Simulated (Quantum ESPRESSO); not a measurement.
# Calculated records

```
CsBr (Pm-3m): zone-centre phonons
1.0
     4.13762    0.00000    0.00000
     0.00000    4.13762    0.00000
     0.00000    0.00000    4.13762
Cs Br
1 1
Direct
  0.00000 0.00000 0.00000
  0.50000 0.50000 0.50000
# method: DFT LDA, scalar-relativistic, plane waves, PseudoDojo norm-conserving pseudopotentials
# program: Quantum ESPRESSO 7.5
# settings of one run: cutoff 48 Ry, 6×6×6 k-mesh, fixed occupations, response threshold 1.00e-18, field response on, q point (0, 0, 0)
# notes: The database entry behind the starting cell differs from later determinations by our own check (0.1 to 0.3 % short, probably kX units). Left out of this account: PBE with PseudoDojo NC, since it is gradient-corrected and no frozen-mode check or second program bears its response out; PBEsol with PseudoDojo NC, since it is gradient-corrected and no frozen-mode check or second program bears its response out. What is said of the levels holds for those shown. These are harmonic frequencies at zero temperature: anharmonic shifts and linewidths and thermal expansion are left out. Spin-orbit coupling is left out, which can matter for the heavy elements here.
# space group after relaxation: Pm-3m
# volume per atom: 35.4 Å³
# gap on the k-mesh: 4.53 eV
# highest optical zone-centre mode (no LO-TO term): 81.7 cm⁻¹
# highest mode moved by the LO-TO term: 118.2 cm⁻¹
# mean high-frequency dielectric constant: 3.39
# largest Born charge in size (third of the trace): 1.33 e
# mean static dielectric constant: 7.09
# imaginary optical modes at the zone centre (no q mesh in this session): none
```

Measured cost of this study's runs, whether or not they are used above (LDA, CsBr, 2 atoms), on shared hosts:

| program | run | k-mesh | cutoff | hardware | runs | wall time |
| --- | --- | --- | --- | --- | --- | --- |
| Quantum ESPRESSO's pw.x | SCF | 4×4×4 | 48 Ry | 4 MPI ranks of Intel Xeon 6975P-C (Granite Rapids) | 1 | 2.1 s |
| Quantum ESPRESSO's pw.x | cell relaxation | 6×6×6 | 58 Ry | 4 MPI ranks of Intel Xeon 6975P-C (Granite Rapids) | 1 | 18 s |
| Quantum ESPRESSO's pw.x | SCF | 6×6×6 | 48 Ry | 4 MPI ranks of Intel Xeon 6975P-C (Granite Rapids) | 1 | 3.1 s |
| Quantum ESPRESSO's ph.x | phonons by linear response | 6×6×6 | 48 Ry | 4 MPI ranks of Intel Xeon 6975P-C (Granite Rapids) | 1 | 23 s |
| Quantum ESPRESSO's dynmat.x | zone-centre modes, IR and Raman | 6×6×6 | 48 Ry | 1 thread of Intel Xeon 6975P-C (Granite Rapids) | 2 | 0.64 to 0.66 s each |

Each time is that of one step. Some steps read the files of earlier runs, which need not all be listed here.

[Host names and launcher messages were left out of these logs when they were recorded.]

[Logs are printed without paths, hosts, clocks, repeated set-up lines and the standing remarks that a program may print on its own settings, such as how far it seeks lower states.]

[Hosts, paths, dates, database ids (printed as entryN), source tags and the programs' standing remarks are cut or masked in the printed files.]
